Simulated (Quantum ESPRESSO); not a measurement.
# MgO (Periclase): what a setting does to the phonons, part 6 of 8

Which settings are enough for the phonons of MgO (Periclase)?

Quantum ESPRESSO 7.5; DFT LDA, scalar-relativistic, plane waves, PseudoDojo norm-conserving pseudopotentials.

So far. Step 41 (Zone-centre response, ecutrho 840 Ry): The highest optical mode without the LO-TO term lies at 409.3 cm⁻¹, +0.0 from the run before. The relaxed cell has a = 4.160 Å (conventional setting).

The database entry behind the starting cell differs from later determinations by our own check (about 0.1 % long), so it need not match the best structure at ambient conditions.

## (42) Ground state, ecutrho 1008 Ry

The input, scf.in:

```
&control
   calculation = 'scf'
   prefix = 'x'
   outdir = './tmp'
   pseudo_dir = './pseudo'
   tprnfor = .true.
   tstress = .true.
/
&system
   ibrav = 0
   nat = 2
   ntyp = 2
   ecutwfc = 84.0
   ecutrho = 1008.0
   occupations = 'fixed'
   nbnd = 10
/
&electrons
   conv_thr = 1.0d-12
   mixing_beta = 0.7
   electron_maxstep = 100
/
ATOMIC_SPECIES
 Mg     24.3050  Mg.upf
 O      15.9990  O.upf
CELL_PARAMETERS angstrom
    -2.080091125    0.000000000    2.080091125
     0.000000000    2.080091125    2.080091125
    -2.080091125    2.080091125    0.000000000
ATOMIC_POSITIONS crystal
 Mg     0.000000000   0.000000000   0.000000000
 O      0.500000000   0.500000000   0.500000000
K_POINTS automatic
 12 12 12 0 0 0
```

Started as:

```bash
OMP_NUM_THREADS=1 mpirun -n 4 pw.x -nk 4 -in scf.in > scf.out
```

The log of the run:

```text
[banners, grids, parts of the stress and lines that vanish by symmetry left out]
[banner, memory and clock lines left out]
Program PWSCF v.7.5

[...]
kinetic-energy cutoff     =      84.0000  Ry
     charge density cutoff     =    1008.0000  Ry
     scf convergence threshold =      1.0E-12
[...]
Exchange-correlation= SLA  PW   NOGX NOGC
                           (   1   4   0   0   0   0   0)
[...]
48 Sym. Ops., with inversion, found
[...]
number of k points=    72
[...]
End of self-consistent calculation
[...]
highest occupied, lowest unoccupied level (ev):     8.1572   13.2199
!    total energy              =    -151.83519223 Ry
[...]
convergence has been achieved in  16 iterations
[...]
atom    1 type  1   force =    -0.00000000   -0.00000000    0.00000000
     atom    2 type  2   force =     0.00000000    0.00000000   -0.00000000
     Total force =     0.000000     Total SCF correction =     0.000000
[...]
total   stress  (Ry/bohr**3)                   (kbar)     P=       -0.46
[...]
XML data file, charge density, pseudopotentials, collected wavefunctions
```

It took 15 s on 4 MPI ranks of Arm Neoverse N1, shared host; 60 s of CPU time.

## (43) Linear response at Γ, ecutrho 1008 Ry

It starts from a fresh copy of the ground state of step 42.

The input, ph.in:

```
phonons
&inputph
   prefix = 'x'
   outdir = './tmp'
   fildyn = 's.dyn'
   tr2_ph = 1.0d-18
   epsil = .true.
/
0.000000000000 0.000000000000 0.000000000000
```

Started as:

```bash
OMP_NUM_THREADS=1 mpirun -n 4 ph.x -nk 4 -in ph.in > ph.out
```

The log of the run:

```text
[banners, grids, parts of the stress and lines that vanish by symmetry left out]
[banner, memory and clock lines left out]
Program PHONON v.7.5

[...]
Exchange-correlation= PW
                           (   1   4   0   0   0   0   0)
[...]
kinetic-energy cut-off    =      84.0000  Ry
     charge density cut-off    =    1008.0000  Ry
     convergence threshold     =      1.0E-18
[...]
Exchange-correlation= PW
                           (   1   4   0   0   0   0   0)
[...]
q = (   0.0000000   0.0000000   0.0000000 )
     49 Sym.Ops. (with q -> -q+G )
     G cutoff =  789.0295  (  65547 G-vectors)     FFT grid: ( 60, 60, 60)
     G cutoff =  263.0098  (  12627 G-vectors)  smooth grid: ( 36, 36, 36)
     number of k points=    72
[...]
Mode symmetry, O_h (m-3m)  point group:
[...]
Dielectric constant
[...]
End of electric fields calculation
          Dielectric constant in cartesian axis
[...]
Ey  (       -0.00000        1.97182       -0.00000 )
      Ez  (        0.00000       -0.00000        1.97182 )
           atom    2  O     Mean Z*:       -1.97155
      Ex  (       -1.97155       -0.00000       -0.00000 )
      Ey  (       -0.00000       -1.97155        0.00000 )
      Ez  (       -0.00000        0.00000       -1.97155 )
          Effective charges Sum: Mean:        0.00027
[...]
Effective charges (d Force / dE) in cartesian axis with asr applied:
           atom    1  Mg    Mean Z*:        1.97168
[...]
atom    2  O     Mean Z*:       -1.97168
[...]
q = (    0.000000000   0.000000000   0.000000000 )
[...]
freq (    1) =       0.094353 [THz] =       3.147263 [cm-1]
     freq (    2) =       0.094353 [THz] =       3.147263 [cm-1]
     freq (    3) =       0.094353 [THz] =       3.147263 [cm-1]
     freq (    4) =      12.269617 [THz] =     409.270359 [cm-1]
     freq (    5) =      12.269617 [THz] =     409.270359 [cm-1]
     freq (    6) =      12.269617 [THz] =     409.270359 [cm-1]
[...]
Mode symmetry, O_h (m-3m)  point group:
     freq (   1-   3) =          3.1  [cm-1]   --> T_1u G_15  G_4- I
     freq (   4-   6) =        409.3  [cm-1]   --> T_1u G_15  G_4- I
```

Wall time 3.6 min (4 MPI ranks).

The highest optical mode without the LO-TO term lies at 409.3 cm⁻¹, +0.0 from the run before.

## (44) The series together: ecutrho/ecutwfc

No sum rule. Series, by row:

| ecutrho/ecutwfc | mode 1 (cm⁻¹) | mode 2 (cm⁻¹) | mode 3 (cm⁻¹) | mode 4 (cm⁻¹) | mode 5 (cm⁻¹) | mode 6 (cm⁻¹) | mean ε∞ | pressure (GPa) | CPU time (s) |
| --- | --- | --- | --- | --- | --- | --- | --- | --- | --- |
| 4 | 3.47 | 3.47 | 3.47 | 409.3 | 409.3 | 409.3 | 3.171 | -0.05 | 863.1 |
| 6 | 1.97 | 1.97 | 1.97 | 409.3 | 409.3 | 409.3 | 3.171 | -0.05 | 875.3 |
| 8 | 1.2 | 1.2 | 1.2 | 409.3 | 409.3 | 409.3 | 3.171 | -0.05 | 905.7 |
| 10 | 3.02 | 3.02 | 3.02 | 409.3 | 409.3 | 409.3 | 3.171 | -0.05 | 866.9 |
| 12 | 3.15 | 3.15 | 3.15 | 409.3 | 409.3 | 409.3 | 3.171 | -0.05 | 916.5 |

Shifts of the modes along the series. Frequency less that of the tightest run, optical mode 1 against ecutrho/ecutwfc:

| ecutrho/ecutwfc | frequency less that of the tightest run, optical mode 1 (cm⁻¹) |
| --- | --- |
| 4.00 | 0 |
| 6.00 | -0.01 |
| 8.00 | -0.01 |
| 10.00 | 0 |
| 12.00 | 0 |

The optical modes lie up to 0.0 cm⁻¹ from the reference run of the series, and 0.00 cm⁻¹ in the run next to it. These are the frequencies of ph.x before the sum rule.

## (45) Self-consistent run for the response, conv_thr 0.0001 Ry

Changes to scf.in since step 42:

```diff
@@ -13,3 +13,2 @@
    ecutwfc = 84.0
-   ecutrho = 1008.0
    occupations = 'fixed'
@@ -18,3 +17,3 @@
 &electrons
-   conv_thr = 1.0d-12
+   conv_thr = 1.0d-04
    mixing_beta = 0.7
```

Started as:

```bash
OMP_NUM_THREADS=1 mpirun -n 4 pw.x -nk 4 -in scf.in > scf.out
```

The log of the run:

```text
[banners, grids, parts of the stress and lines that vanish by symmetry left out]
[banner, memory and clock lines left out]
Program PWSCF v.7.5

[...]
kinetic-energy cutoff     =      84.0000  Ry
     charge density cutoff     =     336.0000  Ry
     scf convergence threshold =      1.0E-04
[...]
Exchange-correlation= SLA  PW   NOGX NOGC
                           (   1   4   0   0   0   0   0)
[...]
48 Sym. Ops., with inversion, found
[...]
number of k points=    72
[...]
End of self-consistent calculation
[...]
highest occupied, lowest unoccupied level (ev):     8.1455   13.2153
!    total energy              =    -151.83518542 Ry
[...]
convergence has been achieved in   5 iterations
[...]
atom    1 type  1   force =     0.00000000    0.00000000    0.00000000
     atom    2 type  2   force =     0.00000000    0.00000000    0.00000000
     Total force =     0.000000     Total SCF correction =     0.000000
[...]
total   stress  (Ry/bohr**3)                   (kbar)     P=        5.09
[...]
XML data file, charge density, pseudopotentials, collected wavefunctions
```

Elapsed: 5.9 s, on 4 MPI ranks; 23 s of CPU time.

## (46) Zone-centre response, conv_thr 0.0001 Ry

A loose ground state leaves noise in the wavefunctions that the response inherits.

It starts from a fresh copy of the ground state of step 45.

ph.in is that of step 43.

Started as:

```bash
OMP_NUM_THREADS=1 mpirun -n 4 ph.x -nk 4 -in ph.in > ph.out
```

The log of the run:

```text
[banners, grids, parts of the stress and lines that vanish by symmetry left out]
[banner, memory and clock lines left out]
Program PHONON v.7.5

[...]
Exchange-correlation= PW
                           (   1   4   0   0   0   0   0)
[...]
kinetic-energy cut-off    =      84.0000  Ry
     charge density cut-off    =     336.0000  Ry
     convergence threshold     =      1.0E-18
[...]
Exchange-correlation= PW
                           (   1   4   0   0   0   0   0)
[...]
q = (   0.0000000   0.0000000   0.0000000 )
     49 Sym.Ops. (with q -> -q+G )
     G cutoff =  263.0098  (  12627 G-vectors)     FFT grid: ( 36, 36, 36)
     number of k points=    72
[...]
Mode symmetry, O_h (m-3m)  point group:
[...]
Dielectric constant
[...]
End of electric fields calculation
          Dielectric constant in cartesian axis
          (       3.161513174      -0.000000000      -0.000000000 )
[...]
Ey  (       -0.00000        1.97076       -0.00000 )
      Ez  (        0.00000       -0.00000        1.97076 )
           atom    2  O     Mean Z*:       -1.96039
      Ex  (       -1.96039       -0.00000        0.00000 )
      Ey  (       -0.00000       -1.96039       -0.00000 )
      Ez  (        0.00000       -0.00000       -1.96039 )
          Effective charges Sum: Mean:        0.01037
[...]
Effective charges (d Force / dE) in cartesian axis with asr applied:
           atom    1  Mg    Mean Z*:        1.96558
[...]
atom    2  O     Mean Z*:       -1.96558
[...]
q = (    0.000000000   0.000000000   0.000000000 )
[...]
freq (    1) =      -2.147673 [THz] =     -71.638667 [cm-1]
     freq (    2) =      -2.147673 [THz] =     -71.638667 [cm-1]
     freq (    3) =      -2.147673 [THz] =     -71.638667 [cm-1]
     freq (    4) =      13.345190 [THz] =     445.147618 [cm-1]
     freq (    5) =      13.345190 [THz] =     445.147618 [cm-1]
     freq (    6) =      13.345190 [THz] =     445.147618 [cm-1]
[...]
Mode symmetry, O_h (m-3m)  point group:
     freq (   1-   3) =        -71.6  [cm-1]   --> T_1u G_15  G_4- I
     freq (   4-   6) =        445.1  [cm-1]   --> T_1u G_15  G_4- I
```

The job ended after 3.4 min (4 MPI ranks).

## (47) Self-consistent run for the response, conv_thr 1e-06 Ry

Changes to scf.in since step 45:

```diff
@@ -17,3 +17,3 @@
 &electrons
-   conv_thr = 1.0d-04
+   conv_thr = 1.0d-06
    mixing_beta = 0.7
```

Started as:

```bash
OMP_NUM_THREADS=1 mpirun -n 4 pw.x -nk 4 -in scf.in > scf.out
```

The log of the run:

```text
[banners, grids, parts of the stress and lines that vanish by symmetry left out]
[banner, memory and clock lines left out]
Program PWSCF v.7.5

[...]
kinetic-energy cutoff     =      84.0000  Ry
     charge density cutoff     =     336.0000  Ry
     scf convergence threshold =      1.0E-06
[...]
Exchange-correlation= SLA  PW   NOGX NOGC
                           (   1   4   0   0   0   0   0)
[...]
48 Sym. Ops., with inversion, found
[...]
number of k points=    72
[...]
End of self-consistent calculation
[...]
highest occupied, lowest unoccupied level (ev):     8.1582   13.2203
!    total energy              =    -151.83519221 Ry
[...]
convergence has been achieved in   7 iterations
[...]
atom    1 type  1   force =    -0.00000000   -0.00000000    0.00000000
     atom    2 type  2   force =     0.00000000    0.00000000    0.00000000
     Total force =     0.000000     Total SCF correction =     0.000000
[...]
total   stress  (Ry/bohr**3)                   (kbar)     P=       -1.05
[...]
XML data file, charge density, pseudopotentials, collected wavefunctions
```

The job ended after 7.5 s (4 MPI ranks; 30 s of CPU time).

## (48) Zone-centre response, conv_thr 1e-06 Ry

It starts from a fresh copy of the ground state of step 47.

ph.in is that of step 46.

Started as:

```bash
OMP_NUM_THREADS=1 mpirun -n 4 ph.x -nk 4 -in ph.in > ph.out
```

The log of the run:

```text
[banners, grids, parts of the stress and lines that vanish by symmetry left out]
[banner, memory and clock lines left out]
Program PHONON v.7.5

[...]
Exchange-correlation= PW
                           (   1   4   0   0   0   0   0)
[...]
kinetic-energy cut-off    =      84.0000  Ry
     charge density cut-off    =     336.0000  Ry
     convergence threshold     =      1.0E-18
[...]
Exchange-correlation= PW
                           (   1   4   0   0   0   0   0)
[...]
q = (   0.0000000   0.0000000   0.0000000 )
     49 Sym.Ops. (with q -> -q+G )
     G cutoff =  263.0098  (  12627 G-vectors)     FFT grid: ( 36, 36, 36)
     number of k points=    72
[...]
Mode symmetry, O_h (m-3m)  point group:
[...]
Dielectric constant
[...]
End of electric fields calculation
          Dielectric constant in cartesian axis
          (       3.172107848       0.000000000      -0.000000000 )
[...]
Ey  (        0.00000        1.97185       -0.00000 )
      Ez  (        0.00000       -0.00000        1.97185 )
           atom    2  O     Mean Z*:       -1.97253
      Ex  (       -1.97253       -0.00000        0.00000 )
      Ey  (       -0.00000       -1.97253       -0.00000 )
      Ez  (        0.00000       -0.00000       -1.97253 )
          Effective charges Sum: Mean:       -0.00068
[...]
Effective charges (d Force / dE) in cartesian axis with asr applied:
           atom    1  Mg    Mean Z*:        1.97219
[...]
atom    2  O     Mean Z*:       -1.97219
[...]
q = (    0.000000000   0.000000000   0.000000000 )
[...]
freq (    1) =      -0.891130 [THz] =     -29.724902 [cm-1]
     freq (    2) =      -0.891130 [THz] =     -29.724902 [cm-1]
     freq (    3) =      -0.891130 [THz] =     -29.724902 [cm-1]
     freq (    4) =      12.186006 [THz] =     406.481421 [cm-1]
     freq (    5) =      12.186006 [THz] =     406.481421 [cm-1]
     freq (    6) =      12.186006 [THz] =     406.481421 [cm-1]
[...]
Mode symmetry, O_h (m-3m)  point group:
     freq (   1-   3) =        -29.7  [cm-1]   --> T_1u G_15  G_4- I
     freq (   4-   6) =        406.5  [cm-1]   --> T_1u G_15  G_4- I
```

It took 3.4 min on 4 MPI ranks; 14 min of CPU time.

## (49) Self-consistent run for the response, conv_thr 1e-08 Ry

Changes to scf.in since step 47:

```diff
@@ -17,3 +17,3 @@
 &electrons
-   conv_thr = 1.0d-06
+   conv_thr = 1.0d-08
    mixing_beta = 0.7
```

Started as:

```bash
OMP_NUM_THREADS=1 mpirun -n 4 pw.x -nk 4 -in scf.in > scf.out
```

The log of the run:

```text
[banners, grids, parts of the stress and lines that vanish by symmetry left out]
[banner, memory and clock lines left out]
Program PWSCF v.7.5

[...]
kinetic-energy cutoff     =      84.0000  Ry
     charge density cutoff     =     336.0000  Ry
     scf convergence threshold =      1.0E-08
[...]
Exchange-correlation= SLA  PW   NOGX NOGC
                           (   1   4   0   0   0   0   0)
[...]
48 Sym. Ops., with inversion, found
[...]
number of k points=    72
[...]
End of self-consistent calculation
[...]
highest occupied, lowest unoccupied level (ev):     8.1574   13.2200
!    total energy              =    -151.83519227 Ry
[...]
convergence has been achieved in   8 iterations
[...]
atom    1 type  1   force =     0.00000000    0.00000000   -0.00000000
     atom    2 type  2   force =     0.00000000    0.00000000   -0.00000000
     Total force =     0.000000     Total SCF correction =     0.000000
[...]
total   stress  (Ry/bohr**3)                   (kbar)     P=       -0.52
[...]
XML data file, charge density, pseudopotentials, collected wavefunctions
```

Elapsed: 8.3 s, on 4 MPI ranks; 33 s of CPU time.

## (50) Linear response at Γ, conv_thr 1e-08 Ry

It starts from a fresh copy of the ground state of step 49.

ph.in is that of step 48.

Started as:

```bash
OMP_NUM_THREADS=1 mpirun -n 4 ph.x -nk 4 -in ph.in > ph.out
```

The log of the run:

```text
[banners, grids, parts of the stress and lines that vanish by symmetry left out]
[banner, memory and clock lines left out]
Program PHONON v.7.5

[...]
Exchange-correlation= PW
                           (   1   4   0   0   0   0   0)
[...]
kinetic-energy cut-off    =      84.0000  Ry
     charge density cut-off    =     336.0000  Ry
     convergence threshold     =      1.0E-18
[...]
Exchange-correlation= PW
                           (   1   4   0   0   0   0   0)
[...]
q = (   0.0000000   0.0000000   0.0000000 )
     49 Sym.Ops. (with q -> -q+G )
     G cutoff =  263.0098  (  12627 G-vectors)     FFT grid: ( 36, 36, 36)
     number of k points=    72
[...]
Mode symmetry, O_h (m-3m)  point group:
[...]
Dielectric constant
[...]
End of electric fields calculation
          Dielectric constant in cartesian axis
          (       3.171372917      -0.000000000       0.000000000 )
[...]
Ey  (       -0.00000        1.97184        0.00000 )
      Ez  (       -0.00000        0.00000        1.97184 )
           atom    2  O     Mean Z*:       -1.97173
      Ex  (       -1.97173       -0.00000       -0.00000 )
      Ey  (       -0.00000       -1.97173        0.00000 )
      Ez  (        0.00000        0.00000       -1.97173 )
          Effective charges Sum: Mean:        0.00011
[...]
Effective charges (d Force / dE) in cartesian axis with asr applied:
           atom    1  Mg    Mean Z*:        1.97178
[...]
atom    2  O     Mean Z*:       -1.97178
[...]
q = (    0.000000000   0.000000000   0.000000000 )
[...]
freq (    1) =       0.082120 [THz] =       2.739220 [cm-1]
     freq (    2) =       0.082120 [THz] =       2.739220 [cm-1]
     freq (    3) =       0.082120 [THz] =       2.739220 [cm-1]
     freq (    4) =      12.259661 [THz] =     408.938282 [cm-1]
     freq (    5) =      12.259661 [THz] =     408.938282 [cm-1]
     freq (    6) =      12.259661 [THz] =     408.938282 [cm-1]
[...]
Mode symmetry, O_h (m-3m)  point group:
     freq (   1-   3) =          2.7  [cm-1]   --> T_1u G_15  G_4- I
     freq (   4-   6) =        408.9  [cm-1]   --> T_1u G_15  G_4- I
```

The job ended after 3.5 min (4 MPI ranks).

## (51) Ground state, conv_thr 1e-10 Ry

Changes to scf.in since step 49:

```diff
@@ -17,3 +17,3 @@
 &electrons
-   conv_thr = 1.0d-08
+   conv_thr = 1.0d-10
    mixing_beta = 0.7
```

Started as:

```bash
OMP_NUM_THREADS=1 mpirun -n 4 pw.x -nk 4 -in scf.in > scf.out
```

The log of the run:

```text
[banners, grids, parts of the stress and lines that vanish by symmetry left out]
[banner, memory and clock lines left out]
Program PWSCF v.7.5

[...]
kinetic-energy cutoff     =      84.0000  Ry
     charge density cutoff     =     336.0000  Ry
     scf convergence threshold =      1.0E-10
[...]
Exchange-correlation= SLA  PW   NOGX NOGC
                           (   1   4   0   0   0   0   0)
[...]
48 Sym. Ops., with inversion, found
[...]
number of k points=    72
[...]
End of self-consistent calculation
[...]
highest occupied, lowest unoccupied level (ev):     8.1572   13.2199
!    total energy              =    -151.83519227 Ry
[...]
convergence has been achieved in   9 iterations
[...]
atom    1 type  1   force =     0.00000000    0.00000000    0.00000000
     atom    2 type  2   force =    -0.00000000   -0.00000000    0.00000000
     Total force =     0.000000     Total SCF correction =     0.000000
[...]
total   stress  (Ry/bohr**3)                   (kbar)     P=       -0.45
[...]
XML data file, charge density, pseudopotentials, collected wavefunctions
```

It took 9.2 s on 4 MPI ranks.

## (52) Zone-centre response, conv_thr 1e-10 Ry

It starts from a fresh copy of the ground state of step 51.

ph.in is that of step 50.

Started as:

```bash
OMP_NUM_THREADS=1 mpirun -n 4 ph.x -nk 4 -in ph.in > ph.out
```

The log of the run:

```text
[banners, grids, parts of the stress and lines that vanish by symmetry left out]
[banner, memory and clock lines left out]
Program PHONON v.7.5

[...]
Exchange-correlation= PW
                           (   1   4   0   0   0   0   0)
[...]
kinetic-energy cut-off    =      84.0000  Ry
     charge density cut-off    =     336.0000  Ry
     convergence threshold     =      1.0E-18
[...]
Exchange-correlation= PW
                           (   1   4   0   0   0   0   0)
[...]
q = (   0.0000000   0.0000000   0.0000000 )
     49 Sym.Ops. (with q -> -q+G )
     G cutoff =  263.0098  (  12627 G-vectors)     FFT grid: ( 36, 36, 36)
     number of k points=    72
[...]
Mode symmetry, O_h (m-3m)  point group:
[...]
Dielectric constant
[...]
End of electric fields calculation
          Dielectric constant in cartesian axis
          (       3.171225251       0.000000000       0.000000000 )
[...]
Ey  (       -0.00000        1.97182       -0.00000 )
      Ez  (        0.00000       -0.00000        1.97182 )
           atom    2  O     Mean Z*:       -1.97155
      Ex  (       -1.97155       -0.00000       -0.00000 )
      Ey  (       -0.00000       -1.97155        0.00000 )
      Ez  (        0.00000        0.00000       -1.97155 )
          Effective charges Sum: Mean:        0.00027
[...]
Effective charges (d Force / dE) in cartesian axis with asr applied:
           atom    1  Mg    Mean Z*:        1.97169
[...]
atom    2  O     Mean Z*:       -1.97169
[...]
q = (    0.000000000   0.000000000   0.000000000 )
[...]
freq (    1) =       0.191135 [THz] =       6.375571 [cm-1]
     freq (    2) =       0.191135 [THz] =       6.375571 [cm-1]
     freq (    3) =       0.191135 [THz] =       6.375571 [cm-1]
     freq (    4) =      12.269670 [THz] =     409.272150 [cm-1]
     freq (    5) =      12.269670 [THz] =     409.272150 [cm-1]
     freq (    6) =      12.269670 [THz] =     409.272150 [cm-1]
[...]
Mode symmetry, O_h (m-3m)  point group:
     freq (   1-   3) =          6.4  [cm-1]   --> T_1u G_15  G_4- I
     freq (   4-   6) =        409.3  [cm-1]   --> T_1u G_15  G_4- I
```

Elapsed: 3.4 min, on 4 MPI ranks; 14 min of CPU time.

The highest optical mode without the LO-TO term lies at 409.3 cm⁻¹, +0.3 from the run before; 22 response iterations.

[end of part 6 of 8]

[Host names and launcher messages were left out of these logs when they were recorded.]

[Logs are printed without paths, hosts, clocks, repeated set-up lines and the standing remarks that a program may print on its own settings, such as how far it seeks lower states.]

[Hosts, paths, dates, database ids (printed as entryN), source tags and the programs' standing remarks are cut or masked in the printed files.]
